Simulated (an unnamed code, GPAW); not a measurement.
# GeBr2 (model structure): what the settings do to the optical spectrum, part 2 of 2

Aim: to see which settings the spectrum of GeBr2 (model structure) depends on. The structure is a model built here, which may or may not match a known phase. The cell is first relaxed with the unnamed code.

GPAW 26.7.0; DFT, RPBE, plane-wave PAW (GPAW data sets), scalar-relativistic, RPA, optical limit.

So far. Step 3 (Ground state): There is a gap, 2.43 eV on this mesh (points off the mesh can give less), so no carriers' term is needed. Step 7 (Scissors of 0.5 eV): The static polarisability goes from 2.35 to 2.15 Å and the strongest peak goes from 4.59 to 5.08 eV.

## 8. Tetrahedron sum

Another way to do the sum over the zone.

Input file df.py:

```python
from gpaw.response.df import DielectricFunction

df = DielectricFunction('full.gpw', frequencies={'type': 'nonlinear', 'domega0': 0.03, 'omega2': 8},
                        ecut=50,
                        eta=0.1,
                        nbands=53,
                        truncation='2D',
                        integrationmode='tetrahedron integration',
                        txt='df.txt')
for direction in ['x']:
    df.get_polarizability(xc='RPA', direction=direction, filename=f'df_{direction}.csv')
```

On the command line:

```sh
OMP_NUM_THREADS=1 python df.py
```

Numbers of over 12 decimals in the logs are rounded to 6 here.

Log:

```text
Using integrator: TetrahedronIntegrator
NonLinearFrequencyDescriptor(from 0.000 to 34.562 eV, 414 points)
Nonperiodic BCs:  [False False  True]
Using integrator: TetrahedronIntegrator
NonLinearFrequencyDescriptor(from 0.000 to 34.562 eV, 414 points)
Nonperiodic BCs:  [False False  True]

Calculating chi0 body with:
    Ground state adapter containing:
    Number of spins: 1
    Number of kpoints: 324
    Number of irreducible kpoints: 37
    Number of completely occupied states: 9
    Number of partially occupied states: 9

    Linear response parametrization:
[...]
37 groups of equivalent kpoints. 88.580247% reduction.

Calculating chi0 optical extensions with:
    Ground state adapter containing:
    Number of spins: 1
    Number of kpoints: 324
    Number of irreducible kpoints: 37
    Number of completely occupied states: 9
    Number of partially occupied states: 9

    Linear response parametrization:
    Number of frequency points: 414
    Planewave cutoff: 50.0
    Number of bands: 53
    Number of planewaves: 245
    Broadening (eta): 0.1
Integrating chi0 head and wings.

Symmetries of q_c:
    Direct symmetries (Uq -> q): 6
    Indirect symmetries (TUq -> q): 6
In total 12 allowed symmetries.

37 groups of equivalent kpoints. 88.580247% reduction.
```

This step gave:

* static polarisability along x: 2.375 Å
* strongest absorbance peak: 4.561 eV
* peak absorbance: 19.23 %

The tetrahedron sum gives smoother curves; where it departs from the point sum, at least one of the two isn't converged on this mesh.

The absorbance of the free sheet has structure finer than the step of the table below, so its rows give means over 0.5 eV, whole bins alone (the curve runs from 0 to 17.5 eV). Peaks (eV: height): base run 4.61: 19.2, 9.68: 7.18, 12.34: 9.02; tetrahedron sum 4.56: 19.2, 12.26: 9.22.

The runs together. Table of absorbance of the free sheet by photon energy; means over each step:

```tsv
photon energy (eV)	base run (%)	tetrahedron sum (%)
0.5	0.00366	0.00372
1.0	0.0150	0.0153
1.5	0.0392	0.0398
2.0	0.0897	0.0912
2.5	0.219	0.223
3.0	1.03	1.06
3.5	4.73	4.79
4.0	11.6	12.0
4.5	18.0	18.1
5.0	12.6	12.6
5.5	10.4	10.5
6.0	7.71	7.40
6.5	2.03	2.07
7.0	1.31	1.36
7.5	2.15	2.25
8.0	2.52	2.59
8.5	2.48	2.42
9.0	4.72	4.46
9.5	6.43	6.13
10.0	6.64	6.70
10.5	5.58	5.93
11.0	4.46	4.77
11.5	4.65	4.88
12.0	5.93	6.42
12.5	7.56	7.37
13.0	4.79	4.94
13.5	4.09	3.99
14.0	4.29	4.29
14.5	3.69	3.68
15.0	3.54	3.64
15.5	3.40	3.38
16.0	3.42	3.44
16.5	3.09	3.12
17.0	2.78	2.77
```

The static polarisability goes from 2.35 to 2.37 Å and the strongest peak goes from 4.59 to 4.56 eV.

## 9. Coarser mesh, 12×12×1

A change of the response mesh tests the sum over the zone.

This step: DFT, RPBE, plane-wave PAW (GPAW data sets), scalar-relativistic, bands at fixed density (GPAW 26.7.0).

Input file nscf.py:

```python
from ase.dft.bandgap import bandgap
from gpaw import GPAW, FermiDirac

calc = GPAW('gs.gpw').fixed_density(kpts={'size': (12, 12, 1), 'gamma': True}, nbands=59, convergence={'bands': 53},
                                    occupations=FermiDirac(0.001), txt='nscf.txt')
print('gap (eV)', bandgap(calc, output=None)[0])
print('direct gap (eV)', bandgap(calc, direct=True, output=None)[0])
print('top band over the Fermi level (eV)', min(calc.get_eigenvalues(kpt=k)[52] for k in range(len(calc.get_ibz_k_points()))) - calc.get_fermi_level())
calc.write('full.gpw', mode='all')
```

On the command line:

```sh
OMP_NUM_THREADS=1 python nscf.py
```

Log:

```text
Diagonalizing LCAO Hamiltonian
Converting LCAO to pw mode
convergence criteria:
- Maximum integral of absolute [eigenst]ate change: 4e-08 eV^2 / valence electron
maximum number of iterations: 150

SCF iterations
|iter     |      energy | eigst |  dens |
|iter:   1||             | +3.78 |       |
|iter:   2||             | +2.36 |       |
|iter:   3||             | +1.31 |       |
[...]
|iter:  13||             | -6.70 |       |
|iter:  14||             | -7.22 |       |
|iter:  15||             | -7.54c|       |
SCF steps: 15
  __  _  _
 | _ |_)|_||  |
 |__||  | ||/\| - 26.7.0

Versions:
  Python: 3.12.14
  ASE:    3.29.0
  Numpy:  2.5.5
  Scipy:  1.18.1
  Libxc:  7.0.0

Input parameters:
  mode=PW(ecut=500.0),
  convergence={'bands': 53},
  gpts=array([ 24,  24, 105]),
  kpts=MonkhorstPack(size=(12, 12, 1), gamma=True),
  maxiter=150,
  nbands=59,
  occupations=Occupations(name='fermi-dirac', width=0.001, fixmagmom=False),
  parallel={},
  xc=XC(name='RPBE')

--- standard output ---
gap (eV) 2.429747
direct gap (eV) 2.920418
top band over the Fermi level (eV) 17.511258
```

Read-outs, printed or worked out from the files:

```
direct gap on the mesh : 2.920 eV
```

## 10. Dielectric function on the coarser mesh, 12×12×1

This step: DFT, RPBE, plane-wave PAW (GPAW data sets), scalar-relativistic, RPA, optical limit (GPAW 26.7.0).

Edit df.py of step 8 so:

```diff
@@ -7,3 +7,2 @@
                         truncation='2D',
-                        integrationmode='tetrahedron integration',
                         txt='df.txt')
```

On the command line:

```sh
OMP_NUM_THREADS=1 python df.py
```

Log:

```text
Using integrator: PointIntegrator
NonLinearFrequencyDescriptor(from 0.000 to 34.562 eV, 414 points)
Nonperiodic BCs:  [False False  True]
Using integrator: PointIntegrator
NonLinearFrequencyDescriptor(from 0.000 to 34.562 eV, 414 points)
Nonperiodic BCs:  [False False  True]

Calculating chi0 body with:
    Ground state adapter containing:
    Number of spins: 1
    Number of kpoints: 144
    Number of irreducible kpoints: 19
    Number of completely occupied states: 9
    Number of partially occupied states: 9

    Linear response parametrization:
    q_c: [0.0, 0.0, 0.0]
[...]
Calculating chi0 optical extensions with:
    Ground state adapter containing:
    Number of spins: 1
    Number of kpoints: 144
    Number of irreducible kpoints: 19
    Number of completely occupied states: 9
    Number of partially occupied states: 9

    Linear response parametrization:
    Number of frequency points: 414
    Planewave cutoff: 50.0
    Number of bands: 53
    Number of planewaves: 245
    Broadening (eta): 0.1
Integrating chi0 head and wings.

Symmetries of q_c:
    Direct symmetries (Uq -> q): 6
    Indirect symmetries (TUq -> q): 6
In total 12 allowed symmetries.

19 groups of equivalent kpoints. 86.805556% reduction.

Integral kind: spectral function wings
```

Read-outs, printed or worked out from the files:

* static polarisability along x: 2.348 Å

The sum runs over mesh points 0.15 Å⁻¹ apart with no interpolation, so peaks are partly noise of the mesh and static values carry its error.

The absorbance of the free sheet has structure finer than the step of the table below, so its rows give means over 0.5 eV, whole bins alone (the curve runs from 0 to 17.5 eV). Peaks (eV: height): base run 4.61: 19.2, 9.68: 7.18, 12.34: 9.02; dielectric function on the coarser mesh, 12×12×1 4.52: 19.6, 9.48: 7.13, 12.26: 8.85.

The runs together. Absorbance of the free sheet against photon energy; means over each step:

```tsv
photon energy (eV)	base run (%)	dielectric function on the coarser mesh, 12×12×1 (%)
0.5	0.00366	0.00366
1.0	0.0150	0.0150
1.5	0.0392	0.0392
2.0	0.0897	0.0897
2.5	0.219	0.219
3.0	1.03	1.04
3.5	4.73	4.70
4.0	11.6	11.7
4.5	18.0	17.8
5.0	12.6	12.6
5.5	10.4	10.5
6.0	7.71	7.73
6.5	2.03	2.01
7.0	1.31	1.31
7.5	2.15	2.15
8.0	2.52	2.53
8.5	2.48	2.47
9.0	4.72	4.63
9.5	6.43	6.49
10.0	6.64	6.58
10.5	5.58	5.65
11.0	4.46	4.40
11.5	4.65	4.70
12.0	5.93	6.00
12.5	7.56	7.49
13.0	4.79	4.83
13.5	4.09	4.03
14.0	4.29	4.33
14.5	3.69	3.73
15.0	3.54	3.49
15.5	3.40	3.43
16.0	3.42	3.39
16.5	3.09	3.06
17.0	2.78	2.86
```

The static polarisability stays at 2.35 Å.

## 11. Result

Missteps, static runs and runs along another axis are left out of this table.

Results by setting:

```tsv
no.	run	static polarisability along x (Å)
1	dielectric function, RPA	2.348
2	scissors of 0.5 eV	2.147
3	tetrahedron sum	2.375
4	dielectric function on the coarser mesh, 12×12×1 (k not converged)	2.348
```

## 12. Outcome

| Item | Value |
| --- | --- |
| static polarisability along x | 2.35 Å |
| strongest absorbance peak | 4.59 eV |
| peak absorbance | 19.3 % |

**Reading.** The static polarisability moves most in “scissors of 0.5 eV” (-9 %) and “tetrahedron sum” (+1 %). It changes by under 1 % in “dielectric function on the coarser mesh, 12×12×1”. In the base run the highest peak of the absorbance is 19.3 % of normally incident light, at 4.59 eV (E ∥ x, up to 17 eV). Across the runs of step 11 the static polarisability along x runs from 2.15 Å (scissors of 0.5 eV) to 2.37 Å (tetrahedron sum). Excitons and phonon-assisted transitions are missing; RPBE gaps are as a rule too small, which pulls the onset down and the polarisability up. The sum runs over mesh points, so small or evenly spaced maxima can still be ripples of the mesh. The curves end at 17 eV, about where the summed bands run out. GPAW gives the polarisability directly, with the Coulomb interaction cut off across the sheet.

[Machine, clock and banner lines and Python warnings are left out of the logs.]

[Logs are printed without paths, hosts, clocks, repeated set-up lines and the standing remarks that a program may print on its own settings, such as how far it seeks lower states.]

[Hosts, paths, dates, database ids (printed as entryN), source tags and the programs' standing remarks are cut or masked in the printed files.]
